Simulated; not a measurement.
# TiO2 (model structure) sheet: optical absorption

A sheet has no bulk dielectric constant, so the results for TiO2 (model structure) are given per area. The cell was made here by substitution or stacking, whether or not such a phase is known.

Main program and level: unnamed code; DFT, PBE, plane-wave PAW, default files, scalar-relativistic, independent-particle optical response without local fields.

### Step 1. Starting point

The cell holds 3 atoms: 1 Ti and 2 O. Its edges and angles: a = 2.775 Å, b = 2.775 Å, c = 28.346 Å, α = 90.0°, β = 90.0°, γ = 60.0°. All S replaced by O in a single layer of TiS2. Vacuum lies along c. The height across the vacuum is the one that the program set for its solve, not the one typed.

As a file:

```cif
data_structure
_symmetry_space_group_name_H-M 'P 1'
_symmetry_Int_Tables_number 1
_cell_length_a 2.7748
_cell_length_b 2.7748
_cell_length_c 28.3457
_cell_angle_alpha 90.000
_cell_angle_beta 90.000
_cell_angle_gamma 59.997
_cell_volume 189.00
loop_
_atom_site_label
_atom_site_type_symbol
_atom_site_fract_x
_atom_site_fract_y
_atom_site_fract_z
_atom_site_occupancy
Ti1 Ti 0.00000 0.00000 0.33175 1
O2 O 0.33278 0.33279 0.37180 1
O3 O 0.66604 0.66604 0.29162 1
```

### Step 2. Relaxation

Spectra hang on bond lengths, so the cell is first brought to its minimum.

This step: DFT, PBE, plane-wave PAW, default files, scalar-relativistic, relaxation.

Contents of input.yaml:

```yaml
crystal:
  lattice:
    - [2.77477585, 0.0, 0.0]
    - [1.3874938, 2.40296524, 0.0]
    - [0.0, 0.0, 18.80506101]
  atoms:
    - { symbol: Ti, position: [0.0, 0.0, 0.50006882] }
    - { symbol: O, position: [0.33278501, 0.33278501, 0.56043207] }
    - { symbol: O, position: [0.66604039, 0.66604039, 0.43956793] }
  periodic: [true, true, false]
kpoints:
  mp_grid: { grid: [11, 11, 1] }
scf:
  occupations: { method: fermi_dirac, width: 0.05 }
hamiltonian:
  xc: pbe
  pseudopotentials: { kind: paw }
output:
  forces: true
  stress: true
relax:
  f_tol: 0.02
  max_steps: 50
  cell: {}
```

Started as:

```sh
$ dft run input.yaml --threads 4 --pin off --max-ram 8192MiB --backend cpu --events-out ev --progress --plain --runs-dir out
```

Numbers of over 12 decimals in the logs are rounded to 6 here.

The log of the run:

```text
Warning: crystal.periodic: the lattice vector that does not repeat stood 0.000° off the slab's normal, 18.805 Å along it as the deck builds it. The run solves the slab on a vector along the normal, 28.346 Å long, with every atom where it was (on the deck's vector they left 16.53 Å outside them, and the widest stretch free of ions among them is 1.14 Å). A fractional position that the run reports is one of the run's ce [...]
crystal.periodic: the lattice vector that does not repeat stood 0.000° off the slab's normal, 18.805 Å along it as the deck builds it. The run solves the slab on a vector along the normal, 28.346 Å long, with every atom where it was (on the deck's vector they left 16.53 Å outside them, and the widest stretch free of ions among them is 1.14 Å). A fractional position that the run reports is one of the run's cell, which [...]
Engine: dft, x86_64-unknown-linux-gnu
Pseudopotentials: kind: paw
Pseudopotential: Ti, paw, valence charge 12, recommended cutoff 420 eV (normal), Ti.paw
Pseudopotential: O, paw, valence charge 6, recommended cutoff 420 eV (normal), O.paw
Functional definition: PBE
  parameter kappa = 0.804
  parameter beta = 0.066725
  exchange = pbe_x(kappa = kappa, mu = beta*pi^2/3)
  correlation = pbe_c(beta = beta)
Crystal: 3 atoms, lattice volume = 189.000 Å³
Basis set: ecut = 420 eV, 3707 PW (Γ), exchange–correlation on 40×40×384 points (8 copies of the dense FFT grid, shifted against one another)
Bands: 16, of which v1, the nominal top of the filled ones, is band 12 counted from 1 (11 counted from 0)
Symmetry: 2 space group operations
Space group: Cm (ITA 8), of the structure as read, at distance tolerance 5.7e-5 Å
k-points: 36 of 121 (time reversal used)
Non-local potential: Ti, projectors of the file, l = 0: 3, l = 1: 2, l = 2: 3, l = 3: 1
Non-local potential: O, projectors of the file, l = 0: 2, l = 1: 2, l = 2: 1
PAW form: soft (Blöchl's): semilocal exchange-correlation on the pseudo side does not see the compensation charge
PAW one-centre angular grid: Ti, 590 points (default); XC on 64 Gauss nodes
PAW one-centre angular grid: O, 110 points (default); XC on 64 Gauss nodes
Initial density: superposition of atomic densities (neutral atoms: chi_scale 0, normalization atom), corrected by the library's trained network
Initial wavefunctions: pseudopotential atomic-orbital guess
Functional: x = pbe(κ = 0.804, μ = 0.219515), c = pbe(β = 0.066725)
SCF iter   1: F=—  HF=-3637.588361 eV  |F-HF|=—  |Δ(HF+E_count)|=         —  Δρ=3.88e-3  dr2=3.15e-2  ethr=1.77e-3  ⟨swp⟩=11.9  Hψ=5086  notcnv=0
preconditioner: auto → none  [insulator: Δε(μ)=2.017 eV  Ē_g=10.181 eV  σ=0.050 eV  W_gap=1.00  n_scr=16 (ndim 8)  ℏωp=10.8 eV  f_vac=0.815  D(μ)=0.00/eV (n_scr^D=0)  ε∞_Penn≈2.1]
SCF iter   2: F=—  HF=-3637.602994 eV  |F-HF|=—  |Δ(HF+E_count)|=   1.46e-2  Δρ=6.91e-3  dr2=1.15e-1  ethr=1.31e-4  ⟨swp⟩=3.9  Hψ=1832  notcnv=0
SCF iter   3: F=—  HF=-3637.584614 eV  |F-HF|=—  |Δ(HF+E_count)|=   1.84e-2  Δρ=6.90e-4  dr2=4.13e-4  ethr=1.31e-4  ⟨swp⟩=3.1  Hψ=1205  notcnv=0
SCF iter   4: F=—  HF=-3637.584871 eV  |F-HF|=—  |Δ(HF+E_count)|=   2.56e-4  Δρ=1.85e-4  dr2=5.22e-5  ethr=1.72e-6  ⟨swp⟩=3.9  Hψ=1448  notcnv=0
SCF iter   5: F=—  HF=-3637.584923 eV  |F-HF|=—  |Δ(HF+E_count)|=   5.19e-5  Δρ=1.59e-4  dr2=1.26e-4  ethr=2.17e-7  ⟨swp⟩=3.7  Hψ=1311  notcnv=0
SCF iter   6: F=—  HF=-3637.584912 eV  |F-HF|=—  |Δ(HF+E_count)|=   1.09e-5  Δρ=6.20e-5  dr2=1.39e-5  ethr=2.17e-7  ⟨swp⟩=2.3  Hψ=776  notcnv=0
SCF iter   7: F=—  HF=-3637.584913 eV  |F-HF|=—  |Δ(HF+E_count)|=   9.36e-7  Δρ=1.92e-5  dr2=8.06e-7  ethr=5.77e-8  ⟨swp⟩=3.3  Hψ=1194  notcnv=0
SCF iter   8: F=—  HF=-3637.584913 eV  |F-HF|=—  |Δ(HF+E_count)|=   4.21e-8  Δρ=8.39e-6  dr2=1.06e-7  ethr=3.36e-9  ⟨swp⟩=3.0  Hψ=1010  notcnv=0
SCF iter   9: F=-3637.584913 eV  HF=-3637.584913 eV  |F-HF|=9.25e-10  |Δ(HF+E_count)|=   4.52e-9  Δρ=9.95e-7  dr2=1.83e-9  ethr=4.17e-10  ⟨swp⟩=7.1  Hψ=2660  notcnv=0
SCF 1 converged in 9 iterations: F = -3637.584913 eV  dr2 = 1.83e-9
  greatest PAW one-centre occupation: 0.999 electrons in one spin orbital (limit 2), on the Ti atom at site 0 (counted from 0), in its partial waves of l = 0
relax step   1: F+E_penalty+E_count = -3637.58491264 eV  Δ(F+E_penalty+E_count) = +0.000e0 eV  max|allowed force component| = 1.830e0 eV/Å  Δτ_max = 0.0000 Å  P = +14.662 N/m  Ω = 189.000 Å³  fix = [c, alpha, beta]  reactions: c +0.000 N/m; alpha +0.000, beta +0.000 N/m/rad  (9 SCF iters, dr2 threshold 1.00e-7 eV, accepted)
Crystal: 3 atoms, lattice volume = 207.801 Å³
Basis set: ecut = 420 eV, 4031 PW (Γ), exchange–correlation on 40×40×384 points (8 copies of the dense FFT grid, shifted against one another)
Initial density: handed on by an earlier stage of this run
Initial wavefunctions: those handed on with the density
iter 1 solved again at ethr=3.46e-4 eV; its pass at ethr=3.10e-3 eV (dr2=8.31e-2 eV) is discarded
SCF iter   1: F=—  HF=-3638.238102 eV  |F-HF|=—  |Δ(HF+E_count)|=         —  Δρ=5.91e-3  dr2=8.38e-2  ethr=3.46e-4  ⟨swp⟩=2.7  Hψ=6473  notcnv=0
preconditioner: auto → none  [insulator: Δε(μ)=2.823 eV  Ē_g=10.145 eV  σ=0.050 eV  W_gap=1.00  n_scr=16 (ndim 8)  ℏωp=10.3 eV  f_vac=0.825  D(μ)=0.00/eV (n_scr^D=0)  ε∞_Penn≈2.0]
SCF iter   2: F=—  HF=-3638.223726 eV  |F-HF|=—  |Δ(HF+E_count)|=   1.44e-2  Δρ=5.29e-3  dr2=5.69e-2  ethr=3.46e-4  ⟨swp⟩=3.2  Hψ=1156  notcnv=0
SCF iter   3: F=—  HF=-3638.218144 eV  |F-HF|=—  |Δ(HF+E_count)|=   5.58e-3  Δρ=3.25e-3  dr2=2.61e-2  ethr=2.37e-4  ⟨swp⟩=3.3  Hψ=1187  notcnv=0
SCF iter   4: F=—  HF=-3638.214728 eV  |F-HF|=—  |Δ(HF+E_count)|=   3.42e-3  Δρ=1.39e-3  dr2=4.38e-3  ethr=1.09e-4  ⟨swp⟩=2.4  Hψ=958  notcnv=0
SCF iter   5: F=—  HF=-3638.214250 eV  |F-HF|=—  |Δ(HF+E_count)|=   4.78e-4  Δρ=2.99e-4  dr2=1.68e-4  ethr=1.83e-5  ⟨swp⟩=3.1  Hψ=1003  notcnv=0
SCF iter   6: F=—  HF=-3638.214373 eV  |F-HF|=—  |Δ(HF+E_count)|=   1.23e-4  Δρ=3.15e-4  dr2=4.94e-4  ethr=7.01e-7  ⟨swp⟩=3.6  Hψ=1266  notcnv=0
SCF iter   7: F=—  HF=-3638.214314 eV  |F-HF|=—  |Δ(HF+E_count)|=   5.93e-5  Δρ=4.97e-5  dr2=4.60e-6  ethr=7.01e-7  ⟨swp⟩=2.6  Hψ=811  notcnv=0
SCF iter   8: F=-3638.214313 eV  HF=-3638.214314 eV  |F-HF|=4.90e-8  |Δ(HF+E_count)|=   3.03e-7  Δρ=1.25e-5  dr2=1.35e-7  ethr=1.25e-9  ⟨swp⟩=6.3  Hψ=3625  notcnv=0
SCF 2 converged in 8 iterations: F = -3638.214313 eV  dr2 = 1.35e-7
[...]
SCF iter   3: F=—  HF=-3638.260612 eV  |F-HF|=—  |Δ(HF+E_count)|=   5.13e-3  Δρ=8.36e-4  dr2=9.29e-4  ethr=6.27e-5  ⟨swp⟩=3.2  Hψ=1198  notcnv=0
SCF iter   4: F=—  HF=-3638.260595 eV  |F-HF|=—  |Δ(HF+E_count)|=   1.64e-5  Δρ=2.16e-4  dr2=6.94e-5  ethr=3.87e-6  ⟨swp⟩=3.0  Hψ=1153  notcnv=0
SCF iter   5: F=—  HF=-3638.260669 eV  |F-HF|=—  |Δ(HF+E_count)|=   7.36e-5  Δρ=2.50e-4  dr2=2.91e-4  ethr=2.89e-7  ⟨swp⟩=3.9  Hψ=1420  notcnv=0
SCF iter   6: F=—  HF=-3638.260639 eV  |F-HF|=—  |Δ(HF+E_count)|=   2.99e-5  Δρ=1.05e-4  dr2=4.53e-5  ethr=2.89e-7  ⟨swp⟩=2.7  Hψ=949  notcnv=0
SCF iter   7: F=—  HF=-3638.260634 eV  |F-HF|=—  |Δ(HF+E_count)|=   5.50e-6  Δρ=3.02e-5  dr2=2.85e-6  ethr=1.89e-7  ⟨swp⟩=2.2  Hψ=750  notcnv=0
SCF iter   8: F=-3638.260633 eV  HF=-3638.260633 eV  |F-HF|=1.42e-8  |Δ(HF+E_count)|=   3.19e-7  Δρ=3.93e-6  dr2=2.22e-8  ethr=1.25e-9  ⟨swp⟩=6.0  Hψ=3426  notcnv=0
SCF 3 converged in 8 iterations: F = -3638.260633 eV  dr2 = 2.22e-8
relax step   3: F+E_penalty+E_count = -3638.26063337 eV  Δ(F+E_penalty+E_count) = -4.632e-2 eV  max|allowed force component| = 7.427e-2 eV/Å  Δτ_max = 0.0366 Å  P = +1.124 N/m  Ω = 214.973 Å³  energy of the carried Pulay correction = -1.928e-2 eV  fix = [c, alpha, beta]  reactions: c +0.000 N/m; alpha +0.000, beta +0.000 N/m/rad  (8 SCF iters, dr2 threshold 3.00e-7 eV, accepted)
[...]
relax step   4: F+E_penalty+E_count = -3638.25980416 eV  Δ(F+E_penalty+E_count) = +8.292e-4 eV  max|allowed force component| = 1.466e-1 eV/Å  Δτ_max = 0.0048 Å  P = -0.675 N/m  Ω = 217.170 Å³  energy of the carried Pulay correction = -2.080e-2 eV  fix = [c, alpha, beta]  reactions: c -0.000 N/m; alpha -0.000, beta -0.000 N/m/rad  (7 SCF iters, dr2 threshold 3.00e-7 eV, accepted)
[...]
relax step   5: F+E_penalty+E_count = -3638.26144894 eV  Δ(F+E_penalty+E_count) = -1.645e-3 eV  max|allowed force component| = 3.603e-3 eV/Å  Δτ_max = 0.0057 Å  P = -0.005 N/m  Ω = 216.620 Å³  energy of the carried Pulay correction = -2.042e-2 eV  fix = [c, alpha, beta]  reactions: c -0.000 N/m; alpha -0.000, beta -0.000 N/m/rad  (6 SCF iters, dr2 threshold 3.00e-7 eV, accepted)
[...]
relax step   6: F+E_penalty+E_count = -3638.31454855 eV  Δ(F+E_penalty+E_count) = -5.310e-2 eV  max|allowed force component| = 4.389e-3 eV/Å  Δτ_max = 0.0000 Å  P = +1.292 N/m  Ω = 216.620 Å³  fix = [c, alpha, beta]  reactions: c +0.000 N/m; alpha +0.000, beta +0.000 N/m/rad  stress off target by 1.29e0 N/m on what of the cell is left free  SCF on the basis re-selected at this cell (its energy is not comparable with the rows above)  (10 SCF iters)
[...]
relax step   7: F+E_penalty+E_count = -3638.31665343 eV  Δ(F+E_penalty+E_count) = -2.105e-3 eV  max|allowed force component| = 2.209e-3 eV/Å  Δτ_max = 0.0071 Å  P = +0.160 N/m  Ω = 219.010 Å³  energy of the carried Pulay correction = -1.707e-3 eV  fix = [c, alpha, beta]  reactions: c +0.000 N/m; alpha +0.000, beta +0.000 N/m/rad  (8 SCF iters, dr2 threshold 3.00e-7 eV, accepted)
[...]
relax step   8: F+E_penalty+E_count = -3638.31645874 eV  Δ(F+E_penalty+E_count) = +1.947e-4 eV  max|allowed force component| = 2.642e-3 eV/Å  Δτ_max = 0.0010 Å  P = -0.008 N/m  Ω = 219.346 Å³  energy of the carried Pulay correction = -1.959e-3 eV  fix = [c, alpha, beta]  reactions: c -0.000 N/m; alpha -0.000, beta -0.000 N/m/rad  (6 SCF iters, dr2 threshold 4.26e-8 eV, accepted)
iter 1 solved again at ethr=4.48e-8 eV; its pass at ethr=3.10e-3 eV (dr2=1.07e-5 eV) is discarded
SCF iter   1: F=—  HF=-3638.317669 eV  |F-HF|=—  |Δ(HF+E_count)|=         —  Δρ=6.74e-5  dr2=9.29e-7  ethr=4.48e-8  ⟨swp⟩=7.2  Hψ=7680  notcnv=0
preconditioner: auto → none  [insulator: Δε(μ)=2.722 eV  Ē_g=9.939 eV  σ=0.050 eV  W_gap=1.00  n_scr=16 (ndim 8)  ℏωp=10.0 eV  f_vac=0.823  D(μ)=0.00/eV (n_scr^D=0)  ε∞_Penn≈2.0]
SCF iter   2: F=—  HF=-3638.318167 eV  |F-HF|=—  |Δ(HF+E_count)|=   4.98e-4  Δρ=3.65e-5  dr2=1.11e-6  ethr=3.87e-9  ⟨swp⟩=3.1  Hψ=1035  notcnv=0
SCF iter   3: F=—  HF=-3638.318297 eV  |F-HF|=—  |Δ(HF+E_count)|=   1.30e-4  Δρ=2.80e-5  dr2=9.36e-7  ethr=3.87e-9  ⟨swp⟩=2.8  Hψ=1021  notcnv=0
SCF iter   4: F=—  HF=-3638.318429 eV  |F-HF|=—  |Δ(HF+E_count)|=   1.33e-4  Δρ=6.03e-6  dr2=7.20e-8  ethr=3.87e-9  ⟨swp⟩=2.8  Hψ=911  notcnv=0
SCF iter   5: F=—  HF=-3638.318442 eV  |F-HF|=—  |Δ(HF+E_count)|=   1.23e-5  Δρ=4.08e-6  dr2=4.28e-8  ethr=3.00e-10  ⟨swp⟩=3.5  Hψ=1178  notcnv=0
SCF iter   6: F=—  HF=-3638.318447 eV  |F-HF|=—  |Δ(HF+E_count)|=   4.93e-6  Δρ=2.10e-6  dr2=9.78e-9  ethr=1.78e-10  ⟨swp⟩=2.0  Hψ=715  notcnv=0
SCF iter   7: F=—  HF=-3638.318449 eV  |F-HF|=—  |Δ(HF+E_count)|=   2.54e-6  Δρ=3.42e-7  dr2=8.77e-11  ethr=4.08e-11  ⟨swp⟩=2.8  Hψ=941  notcnv=0
SCF iter   8: F=—  HF=-3638.318450 eV  |F-HF|=—  |Δ(HF+E_count)|=   3.15e-7  Δρ=1.99e-7  dr2=6.36e-11  ethr=1.00e-12  ⟨swp⟩=11.1  Hψ=3990  notcnv=0
SCF iter   9: F=-3638.318450 eV  HF=-3638.318450 eV  |F-HF|=1.13e-9  |Δ(HF+E_count)|=   5.85e-8  Δρ=5.75e-8  dr2=5.18e-12  ethr=1.00e-12  ⟨swp⟩=8.1  Hψ=3503  notcnv=0
SCF 9 converged in 9 iterations: F = -3638.318450 eV  dr2 = 5.18e-12
relax step   9: F+E_penalty+E_count = -3638.31844958 eV  Δ(F+E_penalty+E_count) = -1.991e-3 eV  max|allowed force component| = 2.551e-3 eV/Å  Δτ_max = 0.0000 Å  P = +0.009 N/m  Ω = 219.346 Å³  fix = [c, alpha, beta]  reactions: c +0.000 N/m; alpha +0.000, beta +0.000 N/m/rad  stress off target by 8.83e-3 N/m on what of the cell is left free  SCF on the basis re-selected at this cell (its energy is not comparable with the rows above)  (9 SCF iters)
basis re-selected at this cell: Δ(F+E_penalty+E_count) = -1.991e-3 eV, ΔP = +0.017 N/m vs the last step (what re-selecting the basis moved, of the pressure what is left beyond the Pulay correction that the steps carried, after the strain that the cell walked since its last selection, with what the two solves' SCF thresholds leave and, on support functions, any second-order correction that the steps lacked; it is no m [...]
SCF converged after 9 iterations
Free energy (F): -3638.318450 eV
Harris-Foulkes:  -3638.318450 eV  (|F-HF|=1.13e-9)
Internal energy: -3638.318450 eV  (E = F + TS)
E sigma→0 (E₀):  -3638.318450 eV
Fermi energy:    -6.896014 eV
--- Per-component energies (eV) ---
  E_band       = -598.001094
  E_kinetic    = 622.115703
  E_local      = -42851.436983  (includes V_loc(G=0)·N_el)
  E_nonlocal   = 98.329942
  E_hartree    = 21041.093723
  E_xc         = -246.083627
  E_vxc        = -311.592668  (∫ρ·V_xc dr)
  E_paw        = -1360.704301  (= ΣΔE_a)
  E_vpaw       = -237.609673  (= ΣTr[D̂ρ^β])
  E_aug_tail   = 0.005132  (compensation charges beyond the density's cutoff)
  E_ewald      = 19058.361962
  E_smearing   = -0.000000  (= −TS)
  E_closure    = -0.000000  (closes the sum)
  Σ components = -3638.318450   (vs F -3638.318450, Δ=0.00e0)
--- Forces (eV/Å), atoms counted from 1 ---
  atom   1  Ti    -0.00024717    -0.00014270    -0.00089769
  atom   2  O     -0.00005958    -0.00003439    -0.00165266
  atom   3  O      0.00030671     0.00017707     0.00255129
  max |Σ_I F_I| component: 9.41e-7 eV/Å
--- 2D stress c σ (N/m, compression-positive) ---
        0.008786      -0.000025       0.000000
       -0.000025       0.008815       0.000000
        0.000000       0.000000       0.000000
  P = ½ c Tr σ = 0.0088 N/m
--- Relaxed structure (7 steps of the walk, 7 accepted, 2 SCFs on fresh bases) ---
  F+E_penalty+E_count = -3638.31844958 eV   max|allowed force component| = 2.551e-3 eV/Å   (the final SCF, on the basis selected at the relaxed cell)
  cell:  # Å, volume = 219.3455 Å³
    - [2.989202, -6.665181099736712e-5, 0]
    - [1.494657, 2.588692, 0]
    - [0, 0, 28.345715]
  atoms:
    - { symbol: Ti, position: [-0.000350987, -0.000350987, 0.331725] }
    - { symbol: O, position: [0.332925, 0.332925, 0.365769] }
    - { symbol: O, position: [0.666252, 0.666252, 0.297679] }
```

Elapsed: 17 s, on 4 threads of Intel Xeon Platinum 8488C (Sapphire Rapids), shared host; peak memory 0.58 GiB.

With the open boundary the program solves in a cell lengthened to 28.3 Å along the normal; volumes below are of that cell.

The steps of the relaxation:

```csv
step,energy less that of the first step (eV),largest force component (eV/Å),volume (Å³)
1,0.0000,1.8303,189.00
2,-0.6294,0.2650,207.80
3,-0.6757,0.0743,214.97
4,-0.6749,0.1466,217.17
5,-0.6765,0.0036,216.62
6*,-0.7296,0.0044,216.62
7,-0.7317,0.0022,219.01
8,-0.7315,0.0026,219.35
9*,-0.7335,0.0026,219.35
```

Relaxation steps marked * repeat the geometry before them on a plane-wave basis chosen anew for their cell, so energy and pressure can jump there.

The run keeps the 2 symmetry operations that it works with, so distortions that break them were not tested.

```csv
cell as run,before,after,change
a (Å),2.775,2.989,+7.7 %
b (Å),2.775,2.989,+7.7 %
```

The atoms that moved most (Å, along periodic axes as changes of fractional coordinates times the final cell, across vacuum about the mean position):

```csv
atom,dx,dy,dz,length
O3,0.001,0.001,0.172,0.172
O2,0.001,0.000,-0.171,0.171
```

Final coordinates:

```cif
data_structure
_symmetry_space_group_name_H-M 'P 1'
_symmetry_Int_Tables_number 1
_cell_length_a 2.9892
_cell_length_b 2.9892
_cell_length_c 28.3457
_cell_angle_alpha 90.000
_cell_angle_beta 90.000
_cell_angle_gamma 60.000
_cell_volume 219.35
loop_
_atom_site_label
_atom_site_type_symbol
_atom_site_fract_x
_atom_site_fract_y
_atom_site_fract_z
_atom_site_occupancy
Ti1 Ti 0.99965 0.99965 0.33173 1
O2 O 0.33292 0.33292 0.36577 1
O3 O 0.66625 0.66625 0.29768 1
```

The relaxation ends with a largest force component of 0.0026 eV/Å.

[end of part 1 of 2]

[Logs are printed without paths, hosts, clocks, repeated set-up lines and the standing remarks that a program may print on its own settings, such as how far it seeks lower states.]

[Hosts, paths, dates, database ids (printed as entryN), source tags and the programs' standing remarks are cut or masked in the printed files.]
